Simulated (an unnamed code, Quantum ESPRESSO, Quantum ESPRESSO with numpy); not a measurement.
# Quantum ESPRESSO and the unnamed code on the carriers of BeSe, part 2 of 4

Aim: do two plane-wave programs agree on the gap, masses and deformation potentials of BeSe?

Quantum ESPRESSO 7.5 and the unnamed code; DFT LDA, scalar-relativistic, plane waves, GBRV ultrasoft pseudopotentials (the session's first sound run).

So far, gap on the ground-state mesh (eV): step 2 (ground state, Quantum ESPRESSO) 2.39.

The database entry behind the starting cell differs from later determinations by our own check (about 1.3 % short), so it need not match the best structure at ambient conditions.

## (3) Bands over the whole zone, Quantum ESPRESSO

Transport needs the bands over the whole zone. They are solved at fixed density on 22×22×22 points, with empty bands.

The input, nscf.in:

```
&control
  verbosity = 'high'
   calculation = 'nscf'
   prefix = 'x'
   outdir = './tmp'
   pseudo_dir = './pseudo'
/
&system
  nbnd = 13
   ibrav = 0
   nat = 2
   ntyp = 2
   ecutwfc = 45.0
   ecutrho = 270.0
   occupations = 'fixed'
/
&electrons
  diago_full_acc = .true.
  diago_thr_init = 1.0d-9
   conv_thr = 1.0d-12
   mixing_beta = 0.7
   electron_maxstep = 100
/
ATOMIC_SPECIES
 Be      9.0122  Be.upf
 Se     78.9710  Se.upf
CELL_PARAMETERS angstrom
     0.000000000    2.542290231    2.542290231
     2.542290231    0.000000000    2.542290231
     2.542290231    2.542290231    0.000000000
ATOMIC_POSITIONS crystal
 Be     0.000000000   0.000000000   0.000000000
 Se     0.250000000   0.250000000   0.250000000
K_POINTS automatic
 22 22 22 0 0 0
```

On the command line:

```console
OMP_NUM_THREADS=1 mpirun -n 4 pw.x -nk 4 -in nscf.in > nscf.out
```

The log of the run:

```text
[banner, memory and clock lines left out]
Program PWSCF v.7.5

     Atomic positions and unit cell read from directory:
     ./tmp/x.save/

     Message from routine setup:
     using ibrav=0 with symmetry is DISCOURAGED, use correct ibrav instead

     G-vector sticks info

     bravais-lattice index     =            0
     lattice parameter (alat)  =       6.7942  a.u.
     unit-cell volume          =     221.7696 (a.u.)^3
     number of atoms/cell      =            2
     number of atomic types    =            2
     number of electrons       =        10.00
     number of Kohn-Sham states=           13
     kinetic-energy cutoff     =      45.0000  Ry
     charge density cutoff     =     270.0000  Ry
     Exchange-correlation= SLA  PZ   NOGX NOGC
                           (   1   1   0   0   0   0   0)

     celldm(1)=   6.794210  celldm(2)=   0.000000  celldm(3)=   0.000000
     celldm(4)=   0.000000  celldm(5)=   0.000000  celldm(6)=   0.000000

     crystal axes: (cart. coord. in units of alat)
               a(1) = (   0.000000   0.707107   0.707107 )
               a(2) = (   0.707107   0.000000   0.707107 )
               a(3) = (   0.707107   0.707107   0.000000 )

     reciprocal axes: (cart. coord. in units 2 pi/alat)
               b(1) = ( -0.707107  0.707107  0.707107 )
               b(2) = (  0.707107 -0.707107  0.707107 )
               b(3) = (  0.707107  0.707107 -0.707107 )

     PseudoPot. # 1 for Be read from file:
     ./pseudo/Be.upf
     Pseudo is Ultrasoft, Zval =  4.0
     Using radial grid of  769 points,  6 beta functions with:
                l(1) =   0
                l(2) =   0
                l(3) =   0
                l(4) =   1
                l(5) =   1
                l(6) =   2
     Q(r) pseudized with 10 coefficients,  rinner =    1.000   1.000   1.000
                                                       1.000   1.000

     PseudoPot. # 2 for Se read from file:
     ./pseudo/Se.upf
     Pseudo is Ultrasoft + core correction, Zval =  6.0
     Using radial grid of  877 points,  6 beta functions with:
                l(1) =   0
                l(2) =   0
                l(3) =   1
                l(4) =   1
                l(5) =   2
                l(6) =   2
     Q(r) pseudized with  8 coefficients,  rinner =    1.300   1.300   1.300
                                                       1.300   1.300

     atomic species   valence    mass     pseudopotential
     Be                4.00     9.01220     Be( 1.00)
     Se                6.00    78.97100     Se( 1.00)

     24 Sym. Ops. (no inversion) found

   Cartesian axes

     site n.     atom                  positions (alat units)
         1        Be     tau(   1) = (   0.0000000   0.0000000   0.0000000  )
         2        Se     tau(   2) = (   0.3535534   0.3535534   0.3535534  )

   Crystallographic axes

     site n.     atom                  positions (cryst. coord.)
         1        Be     tau(   1) = (  0.0000000  0.0000000  0.0000000  )
         2        Se     tau(   2) = (  0.2500000  0.2500000  0.2500000  )

     number of k points=   328
                       cart. coord. in units 2pi/alat
        k(    1) = (   0.0000000   0.0000000   0.0000000), wk =   0.0001878
        k(    2) = (   0.0321412   0.0321412  -0.0321412), wk =   0.0015026
        k(    3) = (   0.0642824   0.0642824  -0.0642824), wk =   0.0015026
        k(    4) = (   0.0964237   0.0964237  -0.0964237), wk =   0.0015026
        k(    5) = (   0.1285649   0.1285649  -0.1285649), wk =   0.0015026
        k(    6) = (   0.1607061   0.1607061  -0.1607061), wk =   0.0015026
        [...]

                       cryst. coord.
        k(    1) = (   0.0000000   0.0000000   0.0000000), wk =   0.0001878
        k(    2) = (   0.0000000   0.0000000   0.0454545), wk =   0.0015026
        k(    3) = (   0.0000000   0.0000000   0.0909091), wk =   0.0015026
        k(    4) = (   0.0000000   0.0000000   0.1363636), wk =   0.0015026
        k(    5) = (   0.0000000   0.0000000   0.1818182), wk =   0.0015026
        k(    6) = (  -0.0000000  -0.0000000   0.2272727), wk =   0.0015026
        [...]

     Dense  grid:    16529 G-vectors     FFT dimensions: (  36,  36,  36)

     Smooth grid:     9185 G-vectors     FFT dimensions: (  30,  30,  30)

     The potential is recalculated from file :
     ./tmp/x.save/charge-density

     Starting wfcs are    9 randomized atomic wfcs +    4 random wfcs

     Band Structure Calculation
     Davidson diagonalization with overlap

     Computing kpt #:     1  of    82 on this pool

     Computing kpt #:     2  of    82 on this pool

     Computing kpt #:     3  of    82 on this pool

     Computing kpt #:     4  of    82 on this pool

     Computing kpt #:     5  of    82 on this pool

     Computing kpt #:     6  of    82 on this pool

     Computing kpt #:     7  of    82 on this pool

     Computing kpt #:     8  of    82 on this pool

     Computing kpt #:     9  of    82 on this pool

     Computing kpt #:    10  of    82 on this pool

     Computing kpt #:    11  of    82 on this pool

     Computing kpt #:    12  of    82 on this pool

     Computing kpt #:    13  of    82 on this pool

     Computing kpt #:    14  of    82 on this pool

     Computing kpt #:    15  of    82 on this pool

     Computing kpt #:    16  of    82 on this pool

[...]
Computing kpt #:    75  of    82 on this pool

     Computing kpt #:    76  of    82 on this pool

     Computing kpt #:    77  of    82 on this pool

     Computing kpt #:    78  of    82 on this pool

     Computing kpt #:    79  of    82 on this pool

     Computing kpt #:    80  of    82 on this pool

     Computing kpt #:    81  of    82 on this pool

     Computing kpt #:    82  of    82 on this pool

     ethr =  1.00E-09,  avg # of iterations = 54.4

     End of band structure calculation

          k = 0.0000 0.0000 0.0000 (  1139 PWs)   bands (ev):

   -92.2814  -8.4724   5.5964   5.5964   5.5964  10.0196  10.5383  10.5383
    10.5383  17.6562  18.3175  18.3175  20.1319

          k = 0.0321 0.0321-0.0321 (  1133 PWs)   bands (ev):

   -92.2814  -8.4508   5.3634   5.5631   5.5631  10.0877  10.5933  10.5933
    10.7093  17.6786  18.0585  18.0585  20.0673

          k = 0.0643 0.0643-0.0643 (  1134 PWs)   bands (ev):

   -92.2814  -8.3867   4.7793   5.4701   5.4701  10.1417  10.7459  10.7459
    11.2556  17.5911  17.5911  17.7268  19.9426

          k = 0.0964 0.0964-0.0964 (  1137 PWs)   bands (ev):

   -92.2814  -8.2821   4.0277   5.3343   5.3343  10.1438  10.9620  10.9620
    12.0244  17.1805  17.1805  17.7483  19.9009

     [... levels at further points cut ...]
          k =-0.7071 0.3214-0.0000 (  1134 PWs)   bands (ev):

   -92.2813  -6.5291   1.0421   1.6177   2.1081  11.3904  12.6361  12.9972
    14.0664  19.1333  19.3461  21.8945  22.7058

     highest occupied, lowest unoccupied level (ev):     5.5964    7.9881

     XML data file, pseudopotentials, collected wavefunctions
```

This step gave:

```
gap on the band mesh : 2.392 eV
```

## (4) Effective masses, Quantum ESPRESSO

The curvature is taken from levels at small steps around each extremum, in 13 directions and at two step lengths.

bands.in, as its differences from nscf.in of step 3:

```diff
@@ -2,3 +2,3 @@
   verbosity = 'high'
-   calculation = 'nscf'
+   calculation = 'bands'
    prefix = 'x'
@@ -33,3 +33,12 @@
  Se     0.250000000   0.250000000   0.250000000
-K_POINTS automatic
- 22 22 22 0 0 0
+K_POINTS crystal
+ 106
+   0.000000000 -0.500000000 -0.500000000 1
+   0.000000000 -0.483815278 -0.483815278 1
+   0.016184722 -0.500000000 -0.483815278 1
+   0.016184722 -0.483815278 -0.500000000 1
+   0.011444327 -0.488555673 -0.477111346 1
+  -0.011444327 -0.488555673 -0.500000000 1
+   0.011444327 -0.477111346 -0.488555673 1
+  -0.011444327 -0.500000000 -0.488555673 1
+      [... 98 more points cut here ...]
```

On the command line:

```console
OMP_NUM_THREADS=1 mpirun -n 4 pw.x -nk 4 -in bands.in > bands.out
```

The log of the run:

```text
[banner, memory and clock lines left out]
Program PWSCF v.7.5

     Atomic positions and unit cell read from directory:
     ./tmp/x.save/

     Message from routine setup:
     using ibrav=0 with symmetry is DISCOURAGED, use correct ibrav instead

     G-vector sticks info

     bravais-lattice index     =            0
     lattice parameter (alat)  =       6.7942  a.u.
     unit-cell volume          =     221.7696 (a.u.)^3
     number of atoms/cell      =            2
     number of atomic types    =            2
     number of electrons       =        10.00
     number of Kohn-Sham states=           13
     kinetic-energy cutoff     =      45.0000  Ry
     charge density cutoff     =     270.0000  Ry
     Exchange-correlation= SLA  PZ   NOGX NOGC
                           (   1   1   0   0   0   0   0)

     celldm(1)=   6.794210  celldm(2)=   0.000000  celldm(3)=   0.000000
     celldm(4)=   0.000000  celldm(5)=   0.000000  celldm(6)=   0.000000

     crystal axes: (cart. coord. in units of alat)
               a(1) = (   0.000000   0.707107   0.707107 )
               a(2) = (   0.707107   0.000000   0.707107 )
               a(3) = (   0.707107   0.707107   0.000000 )

     reciprocal axes: (cart. coord. in units 2 pi/alat)
               b(1) = ( -0.707107  0.707107  0.707107 )
               b(2) = (  0.707107 -0.707107  0.707107 )
               b(3) = (  0.707107  0.707107 -0.707107 )

     PseudoPot. # 1 for Be read from file:
     ./pseudo/Be.upf
     Pseudo is Ultrasoft, Zval =  4.0
     Using radial grid of  769 points,  6 beta functions with:
                l(1) =   0
                l(2) =   0
                l(3) =   0
                l(4) =   1
                l(5) =   1
                l(6) =   2
     Q(r) pseudized with 10 coefficients,  rinner =    1.000   1.000   1.000
                                                       1.000   1.000

     PseudoPot. # 2 for Se read from file:
     ./pseudo/Se.upf
     Pseudo is Ultrasoft + core correction, Zval =  6.0
     Using radial grid of  877 points,  6 beta functions with:
                l(1) =   0
                l(2) =   0
                l(3) =   1
                l(4) =   1
                l(5) =   2
                l(6) =   2
     Q(r) pseudized with  8 coefficients,  rinner =    1.300   1.300   1.300
                                                       1.300   1.300

     atomic species   valence    mass     pseudopotential
     Be                4.00     9.01220     Be( 1.00)
     Se                6.00    78.97100     Se( 1.00)

     24 Sym. Ops. (no inversion) found

   Cartesian axes

     site n.     atom                  positions (alat units)
         1        Be     tau(   1) = (   0.0000000   0.0000000   0.0000000  )
         2        Se     tau(   2) = (   0.3535534   0.3535534   0.3535534  )

   Crystallographic axes

     site n.     atom                  positions (cryst. coord.)
         1        Be     tau(   1) = (  0.0000000  0.0000000  0.0000000  )
         2        Se     tau(   2) = (  0.2500000  0.2500000  0.2500000  )

     number of k points=   106
                       cart. coord. in units 2pi/alat
        k(    1) = (  -0.7071068   0.0000000   0.0000000), wk =   0.0188679
        k(    2) = (  -0.6842181   0.0000000  -0.0000000), wk =   0.0188679
        k(    3) = (  -0.7071068   0.0228887  -0.0000000), wk =   0.0188679
        k(    4) = (  -0.7071068   0.0000000   0.0228887), wk =   0.0188679
        k(    5) = (  -0.6909221   0.0161847  -0.0000000), wk =   0.0188679
        k(    6) = (  -0.6909221  -0.0161847  -0.0000000), wk =   0.0188679
        [...]

                       cryst. coord.
        k(    1) = (   0.0000000  -0.5000000  -0.5000000), wk =   0.0188679
        k(    2) = (  -0.0000000  -0.4838153  -0.4838153), wk =   0.0188679
        k(    3) = (   0.0161847  -0.5000000  -0.4838153), wk =   0.0188679
        k(    4) = (   0.0161847  -0.4838153  -0.5000000), wk =   0.0188679
        k(    5) = (   0.0114443  -0.4885557  -0.4771113), wk =   0.0188679
        k(    6) = (  -0.0114443  -0.4885557  -0.5000000), wk =   0.0188679
        [...]

     Dense  grid:    16529 G-vectors     FFT dimensions: (  36,  36,  36)

     Smooth grid:     9185 G-vectors     FFT dimensions: (  30,  30,  30)

     The potential is recalculated from file :
     ./tmp/x.save/charge-density

     Starting wfcs are    9 randomized atomic wfcs +    4 random wfcs

     Band Structure Calculation
     Davidson diagonalization with overlap

     Computing kpt #:     1  of    27 on this pool

     Computing kpt #:     2  of    27 on this pool

     Computing kpt #:     3  of    27 on this pool

     Computing kpt #:     4  of    27 on this pool

     Computing kpt #:     5  of    27 on this pool

     Computing kpt #:     6  of    27 on this pool

     Computing kpt #:     7  of    27 on this pool

     Computing kpt #:     8  of    27 on this pool

     Computing kpt #:     9  of    27 on this pool

     Computing kpt #:    10  of    27 on this pool

     Computing kpt #:    11  of    27 on this pool

     Computing kpt #:    12  of    27 on this pool

     Computing kpt #:    13  of    27 on this pool

     Computing kpt #:    14  of    27 on this pool

     Computing kpt #:    15  of    27 on this pool

     Computing kpt #:    16  of    27 on this pool

[...]
Computing kpt #:    20  of    27 on this pool

     Computing kpt #:    21  of    27 on this pool

     Computing kpt #:    22  of    27 on this pool

     Computing kpt #:    23  of    27 on this pool

     Computing kpt #:    24  of    27 on this pool

     Computing kpt #:    25  of    27 on this pool

     Computing kpt #:    26  of    27 on this pool

     Computing kpt #:    27  of    27 on this pool

     ethr =  1.00E-09,  avg # of iterations = 58.8

     End of band structure calculation

          k =-0.7071 0.0000 0.0000 (  1138 PWs)   bands (ev):

   -92.2814  -6.5687   0.3496   2.8000   2.8000   7.9881   9.7357  17.4600
    17.4600  20.4732  20.4768  22.1841  22.1841

          k =-0.6842 0.0000-0.0000 (  1130 PWs)   bands (ev):

   -92.2813  -6.5759   0.3616   2.8047   2.8047   7.9954   9.7417  17.4263
    17.4263  20.2950  20.6283  22.2248  22.2248

          k =-0.7071 0.0229-0.0000 (  1126 PWs)   bands (ev):

   -92.2813  -6.5683   0.3538   2.7899   2.7910   8.0117   9.7550  17.4294
    17.4419  20.4248  20.4294  22.0964  22.2116

          k =-0.7071 0.0000 0.0229 (  1126 PWs)   bands (ev):

   -92.2813  -6.5683   0.3538   2.7899   2.7910   8.0117   9.7550  17.4294
    17.4419  20.4248  20.4294  22.0964  22.2116

     [... levels at further points cut ...]
          k = 0.0099-0.0099-0.0099 (  1139 PWs)   bands (ev):

   -92.2814  -8.4703   5.5731   5.5932   5.5932  10.0286  10.5436  10.5436
    10.5531  17.6585  18.2882  18.2882  20.1251

     XML data file, pseudopotentials, collected wavefunctions
```

This step gave:

- gap: 2.392 eV
- least direct gap at the extrema: 4.423 eV

Principal masses from central differences at 0.008 and 0.03 1/Å; none where several bands meet, where no mass tensor could be fitted or where the gap at the point is too small for a parabola; 0.04 and 0.08 1/Å away from Γ, extrapolated to zero step, since the plane-wave count jumps with k. Band extrema:

```
      band  point  k1    k2    k3  valleys in the zone  degeneracy  E - E_VBM (eV)  direct gap there (eV)  m1 (m_e)  m2 (m_e)  m3 (m_e)  DOS mass of one valley (m_e)  conductivity mass (m_e)  non-parabolicity (1/eV)
conduction      X   0  -0.5  -0.5                    3           1           2.392                  5.188     0.257     0.257     0.832                          0.38                    0.334                        -
   valence      Γ   0     0     0                    1           3               0                  4.423         -         -         -                             -                        -                        -
```

Cartesian directions of the cell. Directional masses, by row:

```
      band  point  branch from the edge  offset from the edge (eV)  m along 100 (m_e)  m along 010 (m_e)  m along 001 (m_e)  m along 110 (m_e)  m along 101 (m_e)  m along 011 (m_e)  m along 111 (m_e)
conduction      X                     1                          0              0.832              0.257              0.257              0.393              0.393              0.257              0.334
   valence      Γ                     1                          0              0.445              0.445              0.445               3.47               3.47               3.47               1.06
   valence      Γ                     2                          0              0.445              0.445              0.445              0.445              0.445              0.445               1.06
   valence      Γ                     3                          0              0.237              0.237              0.237              0.162              0.162              0.162              0.146
```

The refined gap is 2.392 eV, within a few meV of the value on the ground-state mesh. The valence top is threefold here, which spin–orbit coupling would split.

## (5) Transport from the interpolated bands, Quantum ESPRESSO

The bands are interpolated by star functions and summed on a fine mesh. With rigid bands and one relaxation time τ, the Seebeck coefficient is free of τ and the conductivities scale with it.

This step: DFT LDA, scalar-relativistic, plane waves, GBRV ultrasoft pseudopotentials (Quantum ESPRESSO with numpy post-processing).

This step gave:

| Quantity | Value |
| --- | --- |
| hole density-of-states mass at 300 K | 1.63 m_e, all valleys |
| electron density-of-states mass at 300 K | 0.803 m_e, all valleys; rough where light |
| gap used | 2.392 eV |

Mean of the diagonal. The Seebeck coefficient by n-type doping:

```
n-type doping (cm^-3)  300 K (μV/K)  600 K (μV/K)  900 K (μV/K)
               1.0e17          -660          -752          -807
               1.0e18          -462          -554          -609
               3.0e18          -368          -460          -514
               1.0e19          -267          -357          -411
               3.0e19          -181          -266          -318
               1.0e20          -103          -173          -221
               3.0e20         -54.6          -102          -141
               1.0e21         -25.5         -50.9         -75.5
```

Mean of the diagonal. The Seebeck coefficient by p-type doping:

```
p-type doping (cm^-3)  300 K (μV/K)  600 K (μV/K)  900 K (μV/K)
               1.0e17           774           854           905
               1.0e18           575           656           706
               3.0e18           481           562           612
               1.0e19           378           458           508
               3.0e19           285           364           414
               1.0e20           186           263           312
               3.0e20           106           175           222
               1.0e21            51          96.3           133
```

Settings: bands on 22×22×22 points, 2036 star functions (5 a point), sums on 120×120×120; no shift of the gap.

(Continued in part 3 of 4.)

[Launcher and loader lines and one remark on files are left out of these logs.]

[Logs are printed without paths, hosts, clocks, repeated set-up lines and the standing remarks that a program may print on its own settings, such as how far it seeks lower states.]

[Hosts, paths, dates, database ids (printed as entryN), source tags and the programs' standing remarks are cut or masked in the printed files.]
